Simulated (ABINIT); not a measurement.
# Rhodium (Fm-3m): phonons and their coupling to the electrons

Wanted: the coupling constant λ of Rhodium (Fm-3m) at ambient pressure.

Calculated with ABINIT 10.8.3; DFT PBEsol, scalar-relativistic, plane waves, PseudoDojo norm-conserving pseudopotentials.

The database entry behind the starting cell differs from later determinations by our own check (an axis about 0.2 % short against later determinations), so it need not match the best structure at ambient conditions.

## 1. Starting point

Symmetry: Fm-3m, No. 225, cubic system. The conventional cell has a = 3.796 Å, b = 3.796 Å, c = 3.796 Å, α = 90.00°, β = 90.00°, γ = 90.00°. Nearest to Rh lie 12 Rh at 2.68 Å.

Structure file:

```cif
data_structure
_symmetry_space_group_name_H-M 'P 1'
_symmetry_Int_Tables_number 1
_cell_length_a 2.6840
_cell_length_b 2.6840
_cell_length_c 2.6840
_cell_angle_alpha 60.000
_cell_angle_beta 60.000
_cell_angle_gamma 60.000
_cell_volume 13.67
loop_
_atom_site_label
_atom_site_type_symbol
_atom_site_fract_x
_atom_site_fract_y
_atom_site_fract_z
_atom_site_occupancy
Rh1 Rh 0.00000 0.00000 0.00000 1
```

## 2. A probe with smearing

A first run with smearing and empty bands tells whether the crystal has a gap, which decides between fixed occupations and smearing later on.

File probe.abi:

```
# ground state
tolvrs 1.0d-08
prtden 1
prtwf 1

# basis, mesh and filling
ecut 40.0
ngkpt 8 8 8
nshiftk 1
shiftk 0.0 0.0 0.0
istwfk *1
occopt 7
tsmear 0.005
nband 15
nstep 100
diemac 9.0
prtebands 0
prtgsr 0

# cell and atoms
acell 3*1.0 Angstrom
rprim 
    0.0 1.89785 1.89785
    1.89785 0.0 1.89785
    1.89785 1.89785 0.0
ntypat 1
znucl 45
natom 1
typat 1
xred 
    0.0 0.0 0.0
pp_dirpath "./pseudo"
pseudos "Rh.upf"
```

Command:

```sh
OMP_NUM_THREADS=1 mpirun -n 4 abinit probe.abi > probe.log
```

Numbers of over 12 decimals in the logs are rounded to 6 here.

probe.abo, the main output file:

```text
[banners, grids, parts of the stress and lines that vanish by symmetry left out]
- input  file    -> probe.abi
- output file    -> probe.abo
- root for input  files -> probei
[...]
Symmetries : space group Fm -3 m (#225); Bravais cF (face-center cubic)
[...]
mpw =        1139          nfft =       27000          nkpt =          29
[...]
== DATASET  1 ==================================================================
[...]
cutoff_energies: {ecut:  40.0, pawecutdg:  -1.0, }
[...]
ETOT  1  -117.15312218272    -1.172E+02 2.108E-01 1.244E+02
 ETOT  2  -117.17762147228    -2.450E-02 7.558E-03 1.383E+02
 ETOT  3  -117.21446691516    -3.685E-02 1.076E-02 5.202E-02
 ETOT  4  -117.21448765371    -2.074E-05 1.548E-03 6.496E-05
 ETOT  5  -117.21448766211    -8.405E-09 9.640E-04 3.498E-07
 ETOT  6  -117.21448766214    -2.498E-11 1.256E-04 8.018E-08
 ETOT  7  -117.21448766215    -1.765E-11 7.061E-05 7.838E-11
 At SCF step    7       vres2   =  7.84E-11 < tolvrs=  1.00E-08 =>converged.
[...]
sigma(1 1)=  1.13006438E-04  sigma(3 2)=  0.00000000E+00
  sigma(2 2)=  1.13006438E-04  sigma(3 1)=  0.00000000E+00
  sigma(3 3)=  1.13006438E-04  sigma(2 1)=  0.00000000E+00
[...]
convergence: {deltae: -1.765E-11, res2:  7.838E-11, residm:  7.061E-05, diffor: null, }
etotal    :  -1.17214488E+02
[...]
sigma(1 1)=  1.13006438E-04  sigma(3 2)=  0.00000000E+00
  sigma(2 2)=  1.13006438E-04  sigma(3 1)=  0.00000000E+00
  sigma(3 3)=  1.13006438E-04  sigma(2 1)=  0.00000000E+00
[...]
- sigma(1 1)=  3.32476419E+00  sigma(3 2)=  0.00000000E+00
- sigma(2 2)=  3.32476419E+00  sigma(3 1)=  0.00000000E+00
- sigma(3 3)=  3.32476419E+00  sigma(2 1)=  0.00000000E+00
[...]
fcart     -0.0000000000E+00 -0.0000000000E+00 -0.0000000000E+00
           strten      1.1300643788E-04  1.1300643788E-04  1.1300643788E-04
================================================================================

[key lines of the parts left out:]
pressure_GPa:  -3.3248E+00
```

The job ended after 5.2 s (4 MPI ranks of Arm Neoverse V1, shared host).

Read from the output:

```yaml
volume_per_atom: 13.67 Å³
pressure: -3.325 GPa
gap_on_the_k_mesh: 0 eV
```

No gap opens on this mesh, so smearing is kept; the printed pressure holds the stress of the finite basis too.

## 3. Relaxation

The harmonic expansion needs vanishing forces, and a free crystal bears no stress, so cell and atoms are brought to rest. Stress is more sensitive to the basis than forces are: the last 3 Ha under the cutoff are smoothed with ecutsm, and the cutoff is raised above that of the later runs.

File relax.abi:

```
# relaxation
ionmov 2
optcell 2
dilatmx 1.08
ntime 40
tolmxf 1.0d-05
tolvrs 1.0d-14
prtwf 0
prtden 0
chksymtnons 0

# basis, mesh and filling
ecut 49.0
ecutsm 3.0
ngkpt 12 12 12
nshiftk 1
shiftk 0.0 0.0 0.0
istwfk *1
occopt 7
tsmear 0.01
nband 15
nstep 100
diemac 1000000.0
prtebands 0
prtgsr 0

# cell and atoms
acell 3*1.0 Angstrom
rprim 
    0.0 1.89785 1.89785
    1.89785 0.0 1.89785
    1.89785 1.89785 0.0
ntypat 1
znucl 45
natom 1
typat 1
xred 
    0.0 0.0 0.0
pp_dirpath "./pseudo"
pseudos "Rh.upf"
```

Command:

```sh
OMP_NUM_THREADS=1 mpirun -n 4 abinit relax.abi > relax.log
```

relax.abo, the main output file:

```text
[banners, grids, parts of the stress and lines that vanish by symmetry left out]
- input  file    -> relax.abi
- output file    -> relax.abo
- root for input  files -> relaxi
[...]
Symmetries : space group Fm -3 m (#225); Bravais cF (face-center cubic)
[...]
mpw =        1932          nfft =       46656          nkpt =          72
[...]
== DATASET  1 ==================================================================
[...]
cutoff_energies: {ecut:  49.0, pawecutdg:  -1.0, }
[...]
ETOT  1  -117.15017784830    -1.172E+02 3.177E-01 2.128E+02
 ETOT  2  -117.18415291890    -3.398E-02 1.127E-02 2.060E+02
 ETOT  3  -117.21659423048    -3.244E-02 6.350E-03 3.942E-02
 ETOT  4  -117.21660320904    -8.979E-06 3.829E-03 1.090E-03
 ETOT  5  -117.21660335164    -1.426E-07 2.033E-03 3.854E-06
[...]
At SCF step    9       vres2   =  7.40E-16 < tolvrs=  1.00E-14 =>converged.
[...]
sigma(1 1)=  9.57659023E-05  sigma(3 2)=  0.00000000E+00
  sigma(2 2)=  9.57659023E-05  sigma(3 1)=  0.00000000E+00
  sigma(3 3)=  9.57659023E-05  sigma(2 1)=  0.00000000E+00
[...]
convergence: {deltae: -1.279E-12, res2:  7.403E-16, residm:  5.201E-04, diffor: null, }
etotal    :  -1.17216603E+02
[...]
ETOT  1  -117.21525988481    -1.172E+02 5.981E-02 9.622E+00
[...]
At SCF step    8       vres2   =  1.72E-15 < tolvrs=  1.00E-14 =>converged.
[...]
sigma(1 1)=  1.21452337E-05  sigma(3 2)=  0.00000000E+00
  sigma(2 2)=  1.21452337E-05  sigma(3 1)=  0.00000000E+00
  sigma(3 3)=  1.21452337E-05  sigma(2 1)=  0.00000000E+00
[...]
convergence: {deltae: -1.464E-12, res2:  1.725E-15, residm:  5.376E-05, diffor: null, }
etotal    :  -1.17216646E+02
[...]
ETOT  1  -117.21661922741    -1.172E+02 1.009E-04 1.960E-01
[...]
At SCF step    7       vres2   =  5.32E-15 < tolvrs=  1.00E-14 =>converged.
[...]
sigma(1 1)= -2.11978812E-07  sigma(3 2)=  0.00000000E+00
  sigma(2 2)= -2.11978812E-07  sigma(3 1)=  0.00000000E+00
  sigma(3 3)= -2.11978812E-07  sigma(2 1)=  0.00000000E+00
[...]
convergence: {deltae: -1.634E-12, res2:  5.315E-15, residm:  4.756E-05, diffor: null, }
etotal    :  -1.17216647E+02
[...]
ETOT  1  -117.21664714095    -1.172E+02 4.335E-05 5.742E-05
[...]
ETOT  5  -117.21664714912    -4.363E-12 2.135E-05 9.085E-13
 ETOT  6  -117.21664714911     4.874E-12 3.073E-05 2.631E-15
 At SCF step    6       vres2   =  2.63E-15 < tolvrs=  1.00E-14 =>converged.
[...]
sigma(1 1)=  4.47464836E-10  sigma(3 2)=  0.00000000E+00
  sigma(2 2)=  4.47464871E-10  sigma(3 1)=  0.00000000E+00
  sigma(3 3)=  4.47464850E-10  sigma(2 1)=  0.00000000E+00
[...]
convergence: {deltae:  4.874E-12, res2:  2.631E-15, residm:  3.073E-05, diffor: null, }
etotal    :  -1.17216647E+02
[...]
At Broyd/MD step   4, gradients are converged :
[...]
sigma(1 1)=  4.47464836E-10  sigma(3 2)=  0.00000000E+00
  sigma(2 2)=  4.47464871E-10  sigma(3 1)=  0.00000000E+00
  sigma(3 3)=  4.47464850E-10  sigma(2 1)=  0.00000000E+00
[...]
- sigma(1 1)=  1.31648700E-05  sigma(3 2)=  0.00000000E+00
- sigma(2 2)=  1.31648710E-05  sigma(3 1)=  0.00000000E+00
- sigma(3 3)=  1.31648704E-05  sigma(2 1)=  0.00000000E+00
[...]
fcart     -0.0000000000E+00 -0.0000000000E+00 -0.0000000000E+00
           strten      4.4746483602E-10  4.4746487071E-10  4.4746484990E-10
================================================================================

[key lines of the parts left out:]
pressure_GPa:  -1.3165E-05
Total energy (etotal) [Ha]= -1.17216647149114E+02
```

Wall time 52 s (4 MPI ranks).

Relaxation path:

| step | energy less that of the first step (eV) | largest force (eV/Å) | volume (Å³) |
| --- | --- | --- | --- |
| 1 | 0.0000 | 0.0000 | 13.67 |
| 2 | -0.0012 | 0.0000 | 13.55 |
| 3 | -0.0012 | 0.0000 | 13.54 |
| 4 | -0.0012 | 0.0000 | 13.54 |

| conventional cell, symmetrised | before | after | change |
| --- | --- | --- | --- |
| a (Å) | 3.796 | 3.783 | -0.3 % |
| b (Å) | 3.796 | 3.783 | -0.3 % |
| c (Å) | 3.796 | 3.783 | -0.3 % |
| volume (Å³/atom) | 13.67 | 13.54 | -1.0 % |

Final coordinates:

```
Rh
1.0
     0.00000    1.89163    1.89163
     1.89163    0.00000    1.89163
     1.89163    1.89163    0.00000
Rh
1
Direct
  0.00000 0.00000 0.00000
```

Read from the output:

```
volume per atom : 13.54 Å³
pressure        : -1.32e-5 GPa
```

The volume changes by -1.0 % in this run and stands -1.0 % from the first cell.

## 4. Self-consistent run for the response

First-order wavefunctions inherit every error of the ground state, hence the very tight tolvrs. Smearing stays on, as the first look found no gap above 0.3 eV.

File gs.abi:

```
# ground state
tolvrs 1.0d-16
prtden 1
prtwf 1

# basis, mesh and filling
ecut 40.0
ngkpt 12 12 12
nshiftk 1
shiftk 0.0 0.0 0.0
istwfk *1
occopt 7
tsmear 0.01
nband 15
nstep 100
diemac 1000000.0
prtebands 0
prtgsr 0

# cell and atoms
acell 3*1.0 Angstrom
rprim 
    0.0 1.891626812 1.891626812
    1.891626812 0.0 1.891626812
    1.891626812 1.891626812 0.0
ntypat 1
znucl 45
natom 1
typat 1
xred 
    0.0 0.0 0.0
pp_dirpath "./pseudo"
pseudos "Rh.upf"
```

Command:

```sh
OMP_NUM_THREADS=1 mpirun -n 4 abinit gs.abi > gs.log
```

gs.abo, the main output file:

```text
[banners, grids, parts of the stress and lines that vanish by symmetry left out]
- input  file    -> gs.abi
- output file    -> gs.abo
- root for input  files -> gsi
[...]
Symmetries : space group Fm -3 m (#225); Bravais cF (face-center cubic)
[...]
mpw =        1125          nfft =       27000          nkpt =          72
[...]
== DATASET  1 ==================================================================
[...]
cutoff_energies: {ecut:  40.0, pawecutdg:  -1.0, }
[...]
ETOT  1  -117.15325543464    -1.172E+02 2.545E-01 1.253E+02
 ETOT  2  -117.18338386710    -3.013E-02 1.192E-02 1.222E+02
 ETOT  3  -117.21637810493    -3.299E-02 3.374E-03 8.802E-03
 ETOT  4  -117.21638301048    -4.906E-06 2.108E-03 4.603E-04
 ETOT  5  -117.21638311595    -1.055E-07 2.567E-03 8.102E-07
[...]
ETOT  9  -117.21638311610    -8.953E-13 6.471E-04 3.901E-15
 ETOT 10  -117.21638311610    -1.222E-12 2.296E-04 1.461E-18
 At SCF step   10       vres2   =  1.46E-18 < tolvrs=  1.00E-16 =>converged.
[...]
sigma(1 1)=  4.20053941E-05  sigma(3 2)=  0.00000000E+00
  sigma(2 2)=  4.20053941E-05  sigma(3 1)=  0.00000000E+00
  sigma(3 3)=  4.20053941E-05  sigma(2 1)=  0.00000000E+00
[...]
convergence: {deltae: -1.222E-12, res2:  1.461E-18, residm:  2.296E-04, diffor: null, }
etotal    :  -1.17216383E+02
[...]
sigma(1 1)=  4.20053941E-05  sigma(3 2)=  0.00000000E+00
  sigma(2 2)=  4.20053941E-05  sigma(3 1)=  0.00000000E+00
  sigma(3 3)=  4.20053941E-05  sigma(2 1)=  0.00000000E+00
[...]
- sigma(1 1)=  1.23584136E+00  sigma(3 2)=  0.00000000E+00
- sigma(2 2)=  1.23584136E+00  sigma(3 1)=  0.00000000E+00
- sigma(3 3)=  1.23584136E+00  sigma(2 1)=  0.00000000E+00
[...]
fcart     -0.0000000000E+00 -0.0000000000E+00 -0.0000000000E+00
           strten      4.2005394082E-05  4.2005394082E-05  4.2005394082E-05
================================================================================

[key lines of the parts left out:]
pressure_GPa:  -1.2358E+00
```

The job ended after 13 s (4 MPI ranks).

This step gave:

| Property | Result |
| --- | --- |
| pressure | -1.236 GPa |

The cell stands at -1.2 GPa: the relaxation ran with a smoothed and higher cutoff, and the difference is a stress of the finite basis.

(Continued in part 2 of 5.)

[Host names and launcher messages were left out of these logs when they were recorded.]

[Logs are printed without paths, hosts, clocks, repeated set-up lines and the standing remarks that a program may print on its own settings, such as how far it seeks lower states.]

[Hosts, paths, dates, database ids (printed as entryN), source tags and the programs' standing remarks are cut or masked in the printed files.]
